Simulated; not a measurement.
AlAs (F-43m): refractive index against wavelength

The refractive index of AlAs (F-43m) below the direct gap (2.05 eV on the mesh) is read from one computed spectrum, n = √(Re ε).

The structure is cubic, space group F-43m (No. 216). Conventional cell: a = 5.661 Å, b = 5.661 Å, c = 5.661 Å, α = 90.00°, β = 90.00°, γ = 90.00°. As on site c is surrounded by 4 Al at 2.45 Å. Around Al on site a lie 4 As at 2.45 Å.

Method: PBE, independent particles, k-mesh 10×10×10 with interpolation inside its cells, Gaussian parameter 0.15 eV.

Launch of the response step: `dft run input.yaml --threads 4 --pin off --max-ram 8192MiB --backend cpu --events-out ev --progress --plain --runs-dir out`. The run took 5 s, on 4 threads of Arm Neoverse V2, with other jobs on the host.

```tsv
wavelength (nm)	photon energy E (eV)	n
3000	0.413	3.1557
2000	0.620	3.1729
1550	0.800	3.1940
1310	0.946	3.2160
1064	1.165	3.2576
850	1.459	?
```

In the single-oscillator model n² − 1 = E₀E_d/(E₀² − E²), so 1/(n² − 1) = E₀/E_d − E²/(E₀E_d) is linear in E².

Working, on the rows shown:

| x = E² (eV²) | y = 1/(n² − 1) |
| --- | --- |
| 0.170801 | 0.111627 |
| 0.384302 | 0.110286 |
| 0.639837 | 0.108676 |
| 0.895757 | 0.107036 |
| 1.35784 | 0.104037 |

Means: x̄ = 0.68971, ȳ = 0.10833. Σ(x − x̄)(y − ȳ) = -0.00546, Σ(x − x̄)² = 0.8539. Slope = -0.00546 / 0.8539 = -0.006395; intercept = ȳ − slope · x̄ = 0.11274. Turned back into n, the line misses the rows shown by at most 0.00033.

Problem. Predict the last column of the withheld row from the fit.

Solution. At x = 2.1276 the line gives y = 0.099138, that is 3.3297. The run gave 3.3335, so the extrapolation is off by 0.0038, 2 % of the range in the table.

Refitted with all rows, the slope is -0.00651 and the intercept 0.11281. These give E₀ = √(intercept/−slope) = 4.16 eV and E_d = E₀/intercept = 36.9 eV; E₀ is 2.0 times the direct gap. The electronic limit at long wavelengths, without lattice vibrations, is n = √(1 + 1/intercept) = 3.141. Excitons are left out and so are local fields; PBE gaps are as a rule too small. Spin-orbit coupling is left out.

[Logs are printed without paths, hosts, clocks, repeated set-up lines and the standing remarks that a program may print on its own settings, such as how far it seeks lower states.]
